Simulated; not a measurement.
# RbScS2: optical spectrum from first principles

What colour and refractive index does RbScS2 have at this level of theory?

Method: DFT, PBE, plane-wave PAW, default files, scalar-relativistic, independent-particle optical response without local fields.

**1. Starting point**

It takes space group R-3m (No. 166, trigonal). Conventional cell: a = 3.830 Å, b = 3.830 Å, c = 22.656 Å, α = 90.00°, β = 90.00°, γ = 120.00°. Nearest to Rb lie 6 S at 3.25 Å. Nearest to Sc lie 6 S at 2.61 Å. Nearest to S lie 3 Sc at 2.61 Å and 3 Rb at 3.25 Å. Farther neighbours and most contacts between anions are not listed.

**2. Ground state and bands**

First the ground state: is it a metal or has it a gap?

This step: DFT, PBE, plane-wave PAW, default files, scalar-relativistic, ground state.

Contents of input.yaml:

```yaml
crystal:
  lattice:
    - [1.91495, 1.105596898, 7.552]
    - [-1.91495, 1.105596898, 7.552]
    - [0.0, -2.211193796, 7.552]
  atoms:
    - { symbol: Rb, position: [0.0, 0.0, 0.0] }
    - { symbol: Sc, position: [0.5, 0.5, 0.5] }
    - { symbol: S, position: [0.77189, 0.77189, 0.77189] }
    - { symbol: S, position: [0.22811, 0.22811, 0.22811] }
kpoints:
  mp_grid: { grid: [7, 7, 7] }
  band_path:
    path:
      - [[0.0, 0.0, 0.0], [0.5, 0.0, 0.0], [0.5, 0.1809549, -0.1809549]]
      - [[0.8190451, 0.5, 0.1809549], [0.5, 0.5, 0.5], [0.0, 0.0, 0.0], [0.34047745, 0.0, -0.34047745]]
      - [[0.65952255, 0.34047745, 0.0], [0.5, 0.5, 0.0], [0.65952255, 0.65952255, 0.1809549], [0.5, 0.5, 0.5]]
      - [[0.5, 0.0, 0.0], [0.8190451, 0.34047745, 0.34047745]]
    npoints: 6
scf:
  occupations: { method: fermi_dirac, width: 0.05 }
  n_extra_bands: 8
hamiltonian:
  xc: pbe
  pseudopotentials: { kind: paw }
output:
  forces: true
  stress: true
  populations: true
  write_bands: true
  write_density: true
  write_potential: true
  elf: true
  volumetric_format: npy
```

Started as:

```bash
> dft run input.yaml --threads 4 --pin off --max-ram 8192MiB --backend cpu --events-out ev --progress --plain --runs-dir out
```

Numbers of over 12 decimals in the logs are rounded to 6 here.

Log:

```text
basis.fft_grid_basis auto: the FFT boxes are laid along the combinations [[1, -1, 0], [0, 1, 0], [0, -1, 1]] of the cell's own vectors, 3.830, 7.869 and 3.830 Å long. The dense box has 27×54×27 points. Along the cell's own vectors, as sized, it would have 54×54×54, 4.00 times as many. Of the 12 symmetry operations that the crystal satisfies within crystal.symmetry.tolerance (time reversal apart; of a slab, those that [...]
scf.n_extra_bands = 8 over 16 filled bands (N_el = 32.0): the run solves 24 bands
Engine: dft, aarch64-unknown-linux-gnu
Pseudopotentials: kind: paw
Pseudopotential: Rb, paw, valence charge 9, recommended cutoff 420 eV (normal), Rb.paw
Pseudopotential: Sc, paw, valence charge 11, recommended cutoff 420 eV (normal), Sc.paw
Pseudopotential: S, paw, valence charge 6, recommended cutoff 420 eV (normal), S.paw
Functional definition: PBE
  parameter kappa = 0.804
  parameter beta = 0.066725
  exchange = pbe_x(kappa = kappa, mu = beta*pi^2/3)
  correlation = pbe_c(beta = beta)
Crystal: 4 atoms, lattice volume = 95.933 Å³
Basis set: ecut = 420 eV, 1885 PW (Γ), FFT grids on a1−a2, a2, −a2+a3, exchange–correlation on 54×108×54 points (8 copies of the dense FFT grid, shifted against one another)
Bands: 24, of which v1, the nominal top of the filled ones, is band 16 counted from 1 (15 counted from 0)
Symmetry: 12 space group operations
Space group: R-3m (ITA 166), of the structure as read, at distance tolerance 4.6e-5 Å
k-points: 44 of 343
Non-local potential: Rb, projectors of the file, l = 0: 3, l = 1: 2, l = 2: 2
Non-local potential: Sc, projectors of the file, l = 0: 3, l = 1: 2, l = 2: 3, l = 3: 1
Non-local potential: S, projectors of the file, l = 0: 2, l = 1: 2, l = 2: 2
PAW form: soft (Blöchl's): semilocal exchange-correlation on the pseudo side does not see the compensation charge
PAW one-centre angular grid: Rb, 110 points (default); XC on 64 Gauss nodes
PAW one-centre angular grid: Sc, 590 points (default); XC on 64 Gauss nodes
PAW one-centre angular grid: S, 110 points (default); XC on 64 Gauss nodes
Initial density: superposition of atomic densities (neutral atoms: chi_scale 0, normalization atom), corrected by the library's trained network
Initial wavefunctions: pseudopotential atomic-orbital guess
Functional: x = pbe(κ = 0.804, μ = 0.219515), c = pbe(β = 0.066725)
SCF iter   1: F=—  HF=-7214.183840 eV  |F-HF|=—  |Δ(HF+E_count)|=         —  Δρ=7.72e-4  dr2=1.05e-3  ethr=1.77e-3  ⟨swp⟩=6.4  Hψ=5642  notcnv=0  defer=6
preconditioner: auto → Resta (q_TF=auto, 2.272 Å⁻¹)  ε∞=4.0  [insulator: Δε(μ)=1.758 eV  Ē_g=10.271 eV  σ=0.050 eV  W_gap=1.00  n_scr=22 (ndim 8)  ℏωp=17.8 eV  f_vac=0.015  D(μ)=0.00/eV (n_scr^D=0)  ε∞_Penn≈4.0]
SCF iter   2: F=—  HF=-7214.183584 eV  |F-HF|=—  |Δ(HF+E_count)|=   2.56e-4  Δρ=3.23e-4  dr2=1.28e-4  ethr=3.29e-6  ⟨swp⟩=2.1  Hψ=1929  notcnv=0  defer=7
SCF iter   3: F=—  HF=-7214.183619 eV  |F-HF|=—  |Δ(HF+E_count)|=   3.49e-5  Δρ=1.79e-4  dr2=2.55e-5  ethr=3.99e-7  ⟨swp⟩=2.4  Hψ=1570  notcnv=0  defer=7
SCF iter   4: F=—  HF=-7214.183721 eV  |F-HF|=—  |Δ(HF+E_count)|=   1.01e-4  Δρ=2.64e-5  dr2=1.21e-6  ethr=7.96e-8  ⟨swp⟩=2.0  Hψ=1469  notcnv=0  defer=7
SCF iter   5: F=—  HF=-7214.183721 eV  |F-HF|=—  |Δ(HF+E_count)|=   2.52e-7  Δρ=1.02e-5  dr2=1.40e-7  ethr=3.78e-9  ⟨swp⟩=2.0  Hψ=1249  notcnv=0  defer=7
SCF iter   6: F=-7214.183721 eV  HF=-7214.183721 eV  |F-HF|=1.32e-8  |Δ(HF+E_count)|=   1.21e-7  Δρ=2.43e-6  dr2=8.45e-9  ethr=3.13e-10  ⟨swp⟩=12.8  Hψ=6765  notcnv=0
SCF 1 converged in 6 iterations: F = -7214.183721 eV  dr2 = 8.45e-9
  greatest PAW one-centre occupation: 0.998 electrons in one spin orbital (limit 2), on the Sc atom at site 1 (counted from 0), in its partial waves of l = 0
NSCF: frozen V_eff on 58 k-points
SCF converged after 6 iterations
Free energy (F): -7214.183721 eV
Harris-Foulkes:  -7214.183721 eV  (|F-HF|=1.32e-8)
Internal energy: -7214.183721 eV  (E = F + TS)
E sigma→0 (E₀):  -7214.183721 eV
Fermi energy:    7.338664 eV
--- Per-component energies (eV) ---
  E_band       = -238.257559
  E_kinetic    = 670.997602
  E_local      = -1777.158161  (includes V_loc(G=0)·N_el)
  E_nonlocal   = 309.597358
  E_hartree    = 582.613577
  E_xc         = -432.845342
  E_vxc        = -445.826872  (∫ρ·V_xc dr)
  E_paw        = -4772.976306  (= ΣΔE_a)
  E_vpaw       = -161.095623  (= ΣTr[D̂ρ^β])
  E_aug_tail   = 0.000012  (compensation charges beyond the density's cutoff)
  E_ewald      = -1794.412462
  E_smearing   = -0.000000  (= −TS)
  E_closure    = -0.000000  (closes the sum)
  Σ components = -7214.183721   (vs F -7214.183721, Δ=0.00e0)
--- Forces (eV/Å), atoms counted from 1 ---
  atom   1  Rb     0.00000000    -0.00000000     0.00000000
  atom   2  Sc    -0.00000000     0.00000000     0.00000000
  atom   3  S      0.00000000     0.00000000    -0.02257948
  atom   4  S      0.00000000    -0.00000000     0.02257948
  max |Σ_I F_I| component: 3.47e-18 eV/Å
--- Stress (GPa, compression-positive) ---
        1.485086       0.000000      -0.000000
        0.000000       1.485086       0.000000
        0.000000       0.000000       1.238482
  P = ⅓ Tr σ = 1.4029 GPa (14.029 kbar)
--- Band table (eV; the first three rows and the last of 44) ---
  k-point 0: bands = [... 12 lower, 4.7174, 6.1170, 6.4619, 6.4619, 8.9445, 8.9445, 9.0390, 10.0626, ... 4 higher]
  k-point 1: bands = [... 12 lower, 4.7667, 5.5566, 6.1254, 6.1597, 8.9041, 9.2695, 9.3601, 10.3851, ... 4 higher]
  k-point 2: bands = [... 12 lower, 4.4847, 4.8721, 5.6675, 5.8343, 8.6893, 9.6912, 9.8487, 10.3868, ... 4 higher]
  k-point 43: bands = [... 12 lower, 4.7857, 5.6547, 5.7685, 6.1216, 8.8539, 9.2673, 9.6612, 10.2766, ... 4 higher]
--- Löwdin populations: 4 sites ---
  site symbol       q [e]
     0     Rb      8.2501
     1     Sc     10.1226
     2      S      6.7340
     3      S      6.7340
  spilling = 0.004978 (of n_electrons = 32.000000)
```

Elapsed: 5.9 s, on 4 threads of Arm Neoverse V1, shared host; peak memory 0.45 GiB; 11 s of CPU time.

The column dr2 measures how far the density is from self-consistency, as an energy; F and HF (Harris–Foulkes) agree once it is small.

Numbers from this step:

| Property | Result |
| --- | --- |
| free energy | -7214.1837 eV |
| Fermi energy | 7.339 eV |
| gap by band count | 1.775 eV |
| electrons | 32 |
| symmetry operations | 12 |
| pressure | 1.403 GPa |
| volume | 95.93 Å³ |
| gap on the path | 1.734 eV |
| least direct gap on the path | 2.483 eV |

There is a gap, 1.73 eV on the path, so no carriers' term is needed. The cell is left with a pressure of 1.4 GPa and forces up to 0.02 eV/Å, as it stands unrelaxed at this level.

The electronic bands at the labelled points (eV, zero at the Fermi level; v1 is the highest filled band, c1 the lowest empty one):

```tsv
point	v4	v3	v2	v1	c1	c2	c3	c4
Γ	-2.62	-1.22	-0.88	-0.88	1.61	1.61	1.70	2.72
halfway	-2.70	-2.49	-1.56	-1.39	1.41	2.27	2.42	3.01
L	-2.37	-2.37	-2.33	-2.02	1.18	2.55	2.60	3.18
halfway	-2.80	-2.61	-2.23	-2.22	1.66	2.48	2.48	3.39
B1	-3.46	-2.54	-2.31	-2.28	1.84	2.41	2.46	3.57
jump to B	-3.46	-2.54	-2.31	-2.28	1.84	2.41	2.46	3.57
halfway	-2.54	-2.51	-1.85	-1.44	1.73	1.80	2.58	3.12
Z	-2.59	-2.12	-0.97	-0.97	1.62	1.62	2.09	2.93
halfway	-2.60	-1.65	-0.92	-0.92	1.61	1.61	1.93	2.84
Γ	-2.62	-1.22	-0.88	-0.88	1.61	1.61	1.70	2.72
halfway	-2.91	-2.57	-1.99	-1.51	1.80	2.04	2.60	3.08
X	-3.46	-2.55	-2.34	-2.26	1.85	2.42	2.46	3.52
jump to Q	-3.46	-2.55	-2.34	-2.26	1.85	2.42	2.46	3.52
halfway	-2.87	-2.49	-2.30	-2.07	1.35	2.49	2.52	3.60
F	-2.70	-2.46	-1.91	-1.89	0.86	2.54	2.60	3.65
halfway	-2.68	-2.46	-1.91	-1.90	0.87	2.54	2.60	3.62
P1	-2.63	-2.45	-1.94	-1.92	0.92	2.53	2.60	3.55
halfway	-2.51	-2.36	-1.51	-1.41	1.28	2.25	2.44	2.95
Z	-2.59	-2.12	-0.97	-0.97	1.62	1.62	2.09	2.93
jump to L	-2.37	-2.37	-2.33	-2.02	1.18	2.55	2.60	3.18
halfway	-2.49	-2.40	-2.15	-1.98	1.09	2.54	2.60	3.31
P	-2.63	-2.45	-1.94	-1.92	0.92	2.53	2.60	3.55
```

ELF in the ac plane of the conventional cell at fractional y = 0.000, with atoms of Rb and Sc and S within 0.2 Å of it. It is the smooth field of the valence electrons, not physical close to the nuclei.

Ten even steps from '0' (0.01) to '9' (0.84), each cell a mean:
```
78974100026898
22113466542112
00146899985200
22112222221122
88874200136888
36998511379984
99863100124789
21012567641011
00002344431000
00123444432100
11136888875211
46631344321465
55522455532355
00146888876310
00012233322100
00012456542000
32112355431123
99975200136899
35998511379984
88753100024678
11112344332111
00136899985200
43212355431234
57985200037996
```

Electrostatic potential energy in the ac plane of the conventional cell at fractional y = 0.000, with atoms of Rb and Sc and S within 0.2 Å of it. With pseudopotentials it is smooth inside the atoms' cores, unlike the true potential.

Ten even steps from '_' (-35 eV) to '@' (11 eV), each cell a mean:
```
....--##%%@@@@@@@@@@%%++::..
@@@@@@@@@@@@@@@@@@@@@@@@@@@@
@@@@@@@@@@@@@@@@@@@@@@@@@@@@
@@@@@@@@@@%%%%%%%%%%@@@@@@@@
++**##%%@@%%%%%%%%@@@@%%##++
::..::##@@@@@@@@@@@@%%++..::
##%%%%@@@@@@@@@@@@@@@@@@%%##
@@@@@@@@%%%%%%%%%%%%@@@@@@@@
@@@@@@@@@@%%%%%%%%%%@@@@@@@@
@@@@@@@@@@@@@@@@@@@@@@@@@@@@
%%%%@@@@@@@@@@@@@@@@@@@@%%%%
__..--**%%@@@@@@@@@@##++::__
..::==##%%@@@@@@@@@@%%**--::
@@@@@@@@@@@@@@@@@@@@@@@@@@@@
@@@@@@@@@@@@@@@@@@@@@@@@@@@@
@@@@@@@@%%%%%%%%%%%%@@@@@@@@
@@@@@@@@@@%%%%%%%%%%@@@@@@@@
++**%%@@@@@@@@@@@@@@@@%%##**
::..::##@@@@@@@@@@@@%%++....
####%%@@@@%%%%%%%%%%@@@@%%##
@@@@@@@@@@%%%%%%%%@@@@@@@@@@
@@@@@@@@@@@@@@@@@@@@@@@@@@@@
%%%%@@@@@@@@@@@@@@@@@@@@%%%%
____::**%%@@@@@@@@%%##==..__
```

**3. Spectrum**

With the density converged, the vertical transitions are summed over the zone.

This step: DFT, PBE, plane-wave PAW, default files, scalar-relativistic, independent-particle optical response without local fields.

input.yaml, the sections that differ from step 2:

```yaml
kpoints:
  mp_grid: { grid: [7, 7, 7] }
scf:
  occupations: { method: fixed }
output:
  optics:
    e_range: [0, 20]
    de: 0.05
    sigma: 0.15
    nscf_kmesh: { grid: [8, 8, 8] }
    bands: { spectra_wanted_up_to: 20 }
# crystal, hamiltonian: as in step 2
```

Log:

```text
[...]
Crystal: 4 atoms, lattice volume = 95.933 Å³
Basis set: ecut = 420 eV, 1885 PW (Γ), FFT grids on a1−a3, a2−a3, a3
Bands: 20, of which v1, the nominal top of the filled ones, is band 16 counted from 1 (15 counted from 0)
Symmetry: 12 space group operations
[...]
k-points: 44 of 343
[...]
SCF iter   1: F=—  HF=-7214.184008 eV  |F-HF|=—  |Δ(HF+E_count)|=         —  Δρ=7.65e-4  dr2=9.20e-4  ethr=1.77e-3  ⟨swp⟩=4.9  Hψ=4011  notcnv=0  defer=61
[...]
SCF iter   8: F=-7214.183773 eV  HF=-7214.183773 eV  |F-HF|=3.64e-12  |Δ(HF+E_count)|=  1.86e-10  Δρ=7.44e-8  dr2=5.28e-12  ethr=1.00e-12  ⟨swp⟩=4.3  Hψ=4140  notcnv=0
SCF 1 converged in 8 iterations: F = -7214.183773 eV  dr2 = 5.28e-12
[...]
NSCF: frozen V_eff on 65 k-points
[...]
output.optics: what the bands over the 61 summed would add to eps1, eps2 and the energy-loss function is held between a lower and an upper bound (6 Lanczos steps). eps1, eps2 and their loss function (loss_summed_bands) are given on every row as the summed bands alone make them. Along an axis, on a row where the two bounds hold the loss function to about 1 % of the greater of itself and 0.5 % of |1/eps|, its cell (loss_completed) is given, with the completed eps1 and eps2 that it is formed of (a cell that is left empty reads nan in the table and null in the record). The two bounds hold it so along every axis on all 401 rows up to 20.000 eV. [rest of the remark cut]
SCF converged after 8 iterations
Free energy (F): -7214.183773 eV
[...]
Internal energy: -7214.183773 eV  (E = F + TS)
E sigma→0 (E₀):  -7214.183773 eV
Fermi energy:    6.461890 eV
[...]
--- Band table (eV; the first three rows and the last of 44) ---
  k-point 0: bands = [... 12 lower, 4.7173, 6.1170, 6.4619, 6.4619, 8.9445, 8.9445, 9.0390, 10.0625]
  k-point 1: bands = [... 12 lower, 4.7666, 5.5566, 6.1254, 6.1597, 8.9041, 9.2695, 9.3600, 10.3850]
  k-point 2: bands = [... 12 lower, 4.4846, 4.8720, 5.6675, 5.8343, 8.6893, 9.6912, 9.8487, 10.3867]
  k-point 43: bands = [... 12 lower, 4.7857, 5.6546, 5.7685, 6.1216, 8.8538, 9.2672, 9.6611, 10.2765]
```

Wall time 65 s (4 threads); peak memory 1.4 GiB; 4.2 min of CPU time.

Numbers from this step:

| Property | Result |
| --- | --- |
| electronic dielectric constant ε∞, mean over x, y and z (by symmetry where fewer were run) | 6.375 |
| absorption onset, first axis (α over 10⁴ cm⁻¹, or the direct gap if that lies higher) | 2.483 eV |
| main peak of Im epsilon, first axis | 2.936 eV |
| photocurrent from vertical transitions in a film 500 nm thick on a perfect mirror (two passes), AM1.5G, no front reflection, all carriers collected | 6.413 mA/cm² |
| least direct gap on the mesh | 2.483 eV |
| bands summed | 61 |
| spectra valid up to | 26.93 eV |
| program's estimate of the k-sum error in Im epsilon | 0.07 % |
| electrons in the f-sum | 25.64 |

The Im ε has structure finer than the step of the table below, so its rows give means over 0.5 eV, whole bins alone (the curve runs from 0 to 20 eV). Peaks (eV: height): E ∥ x or y 2.95: 11.1, 4.65: 8.45, 7.50: 5.18; E ∥ z 4.75: 9.06, 7.60: 7.20, 18.50: 2.05.

Table of Im ε by photon energy; means over each step:

```tsv
photon energy (eV)	E ∥ x or y	E ∥ z
1.5	0	0
2.0	0.00176	1.9e-4
2.5	2.83	0.924
3.0	10.0	4.07
3.5	4.60	3.65
4.0	4.43	3.60
4.5	7.71	6.17
5.0	7.07	7.15
5.5	6.69	5.75
6.0	5.78	4.54
6.5	2.86	4.43
7.0	2.44	4.87
7.5	4.73	6.82
8.0	3.00	5.94
8.5	2.92	3.77
9.0	3.17	3.14
9.5	3.00	2.83
10.0	2.67	2.66
10.5	2.21	2.37
11.0	2.26	2.39
11.5	2.12	2.13
12.0	2.05	1.92
12.5	1.92	1.69
13.0	1.75	1.35
13.5	1.24	1.17
14.0	1.43	0.902
14.5	1.69	1.11
15.0	1.81	0.956
15.5	1.43	0.772
16.0	1.34	0.690
16.5	1.37	0.919
17.0	1.16	1.17
17.5	1.26	1.33
18.0	1.17	1.35
18.5	1.12	1.91
19.0	0.757	1.37
19.5	0.503	0.696
```

Re ε against photon energy:

```tsv
photon energy (eV)	E ∥ x or y	E ∥ z
0.0	6.67	5.79
0.5	6.75	5.84
1.0	7.02	6.00
1.5	7.57	6.32
2.0	8.78	6.95
2.5	13.5	9.03
3.0	6.63	7.69
3.5	3.43	6.32
4.0	6.69	6.48
4.5	5.75	8.49
5.0	2.07	2.70
5.5	1.58	3.22
6.0	0.260	2.07
6.5	-0.593	2.54
7.0	1.91	3.22
7.5	1.44	2.17
8.0	-0.145	-0.921
8.5	1.02	-1.33
9.0	0.822	-0.357
9.5	0.628	0.103
10.0	-0.115	-0.217
10.5	0.239	-0.281
11.0	0.395	0.249
11.5	0.123	-0.410
12.0	0.351	-0.210
12.5	0.167	-0.482
13.0	-0.0859	-0.361
13.5	0.181	-0.141
14.0	0.507	0.00879
14.5	0.623	0.244
15.0	0.156	0.143
15.5	-0.0784	0.284
16.0	0.358	0.509
16.5	-0.108	0.960
17.0	0.300	0.771
17.5	0.0205	0.501
18.0	0.0435	0.792
18.5	-0.194	0.203
19.0	-0.329	-0.411
19.5	-0.0150	-0.314
20.0	0.144	0.0198
```

Values under 1 per cm are given as 1. The absorption coefficient by photon energy:

```tsv
photon energy (eV)	E ∥ x or y (1/cm)	E ∥ z (1/cm)
0.00	1	1
1.00	1	1
2.00	1	1
3.00	5.3e5	2.3e5
4.00	3.1e5	2.7e5
5.00	8.1e5	7.8e5
6.00	1.1e6	7.2e5
7.00	5.0e5	8.1e5
8.00	9.7e5	1.5e6
9.00	1.0e6	1.3e6
10.00	1.2e6	1.2e6
11.00	1.1e6	1.2e6
12.00	1.1e6	1.3e6
13.00	1.3e6	1.2e6
14.00	1.1e6	9.2e5
15.00	1.4e6	9.8e5
16.00	1.1e6	6.7e5
17.00	1.1e6	9.4e5
18.00	1.4e6	1.1e6
19.00	1.5e6	1.9e6
20.00	8.8e5	1.1e6
```

The loss function −Im 1/ε at q → 0 has structure finer than the step of the table below, so its rows give means over 1 eV, whole bins alone (the curve runs from 0 to 20 eV). Peaks (eV: height): E ∥ x or y 6.6: 0.441, 13.5: 0.816, 19.6: 2.03; E ∥ z 14.1: 1.21, 15.5: 1.15, 17.6: 0.718, 19.7: 1.66.

The loss function −Im 1/ε at q → 0 by energy loss; means over each step:

```tsv
energy loss (eV)	E ∥ x or y	E ∥ z
1	0	0
2	8.8e-4	4.1e-4
3	0.0765	0.0488
4	0.0841	0.0617
5	0.121	0.111
6	0.189	0.166
7	0.287	0.146
8	0.298	0.170
9	0.308	0.320
10	0.378	0.369
11	0.439	0.427
12	0.492	0.509
13	0.611	0.711
14	0.632	0.963
15	0.560	1.01
16	0.717	0.866
17	0.812	0.566
18	0.841	0.573
19	1.29	0.707
```

Refractive index n and extinction k against photon energy:

```tsv
photon energy (eV)	n, E ∥ x or y	k, E ∥ x or y	n, E ∥ z	k, E ∥ z
0	2.58	0	2.41	0
1	2.65	0	2.45	0
2	2.96	0	2.64	0
3	3.12	1.76	2.87	0.753
4	2.70	0.764	2.63	0.659
5	2.15	1.59	2.25	1.54
6	1.81	1.74	1.86	1.18
7	1.55	0.700	2.13	1.14
8	1.13	1.20	1.61	1.87
9	1.44	1.12	1.24	1.38
10	1.13	1.18	1.10	1.19
11	1.16	0.970	1.16	1.05
12	1.10	0.932	0.928	1.03
13	0.923	0.968	0.724	0.941
14	1.03	0.743	0.653	0.646
15	1.00	0.924	0.748	0.645
16	0.922	0.702	0.826	0.416
17	0.855	0.657	1.03	0.546
18	0.777	0.749	1.08	0.607
19	0.497	0.759	0.728	0.970
20	0.576	0.433	0.580	0.563
```

At chosen wavelengths:

```tsv
wavelength (nm)	n xy	k xy	R (%) xy	1/α xy	n z	k z	R (%) z	1/α z
1550	2.62	0.000	20.1	over 1 mm	2.43	0.000	17.4	over 1 mm
800	2.77	0.000	22.0	over 1 mm	2.52	0.000	18.7	over 1 mm
532	3.32	0.024	28.9	1.8 µm	2.81	0.004	22.6	9.5 µm
450	3.81	1.147	37.7	31 nm	3.11	0.511	27.5	70 nm
405	2.91	1.793	37.1	18 nm	2.81	0.772	25.6	42 nm
365	2.05	1.233	24.2	24 nm	2.60	0.706	22.7	41 nm
308	2.73	0.792	24.9	31 nm	2.64	0.656	22.8	37 nm
```

Rows near the edge hang on the gap, which this functional as a rule makes too small, and phonon-assisted absorption is left out.

A film 1 µm thick would pass 46 % of daylight and look yellow in transmission (x = 0.494, y = 0.496). A larger true gap would move the edge to shorter wavelengths and change the colour.

At 1064 nm the birefringence n(z) − n(x) is -0.210: the crystal is uniaxial negative at this level.

The f-sum over the summed bands holds 25.6 of the cell's 32 electrons outside the frozen cores, 12 of which lie in bands more than 12 eV below the Fermi level, whose transitions come at higher energies. Up to 20 eV the strength has a mean oscillator energy of 6.9 eV, well above the main peak, so higher transitions carry much of it.

(Part 1 of 2 ends here.)

[Logs are printed without paths, hosts, clocks, repeated set-up lines and the standing remarks that a program may print on its own settings, such as how far it seeks lower states.]

[Hosts, paths, dates, database ids (printed as entryN), source tags and the programs' standing remarks are cut or masked in the printed files.]
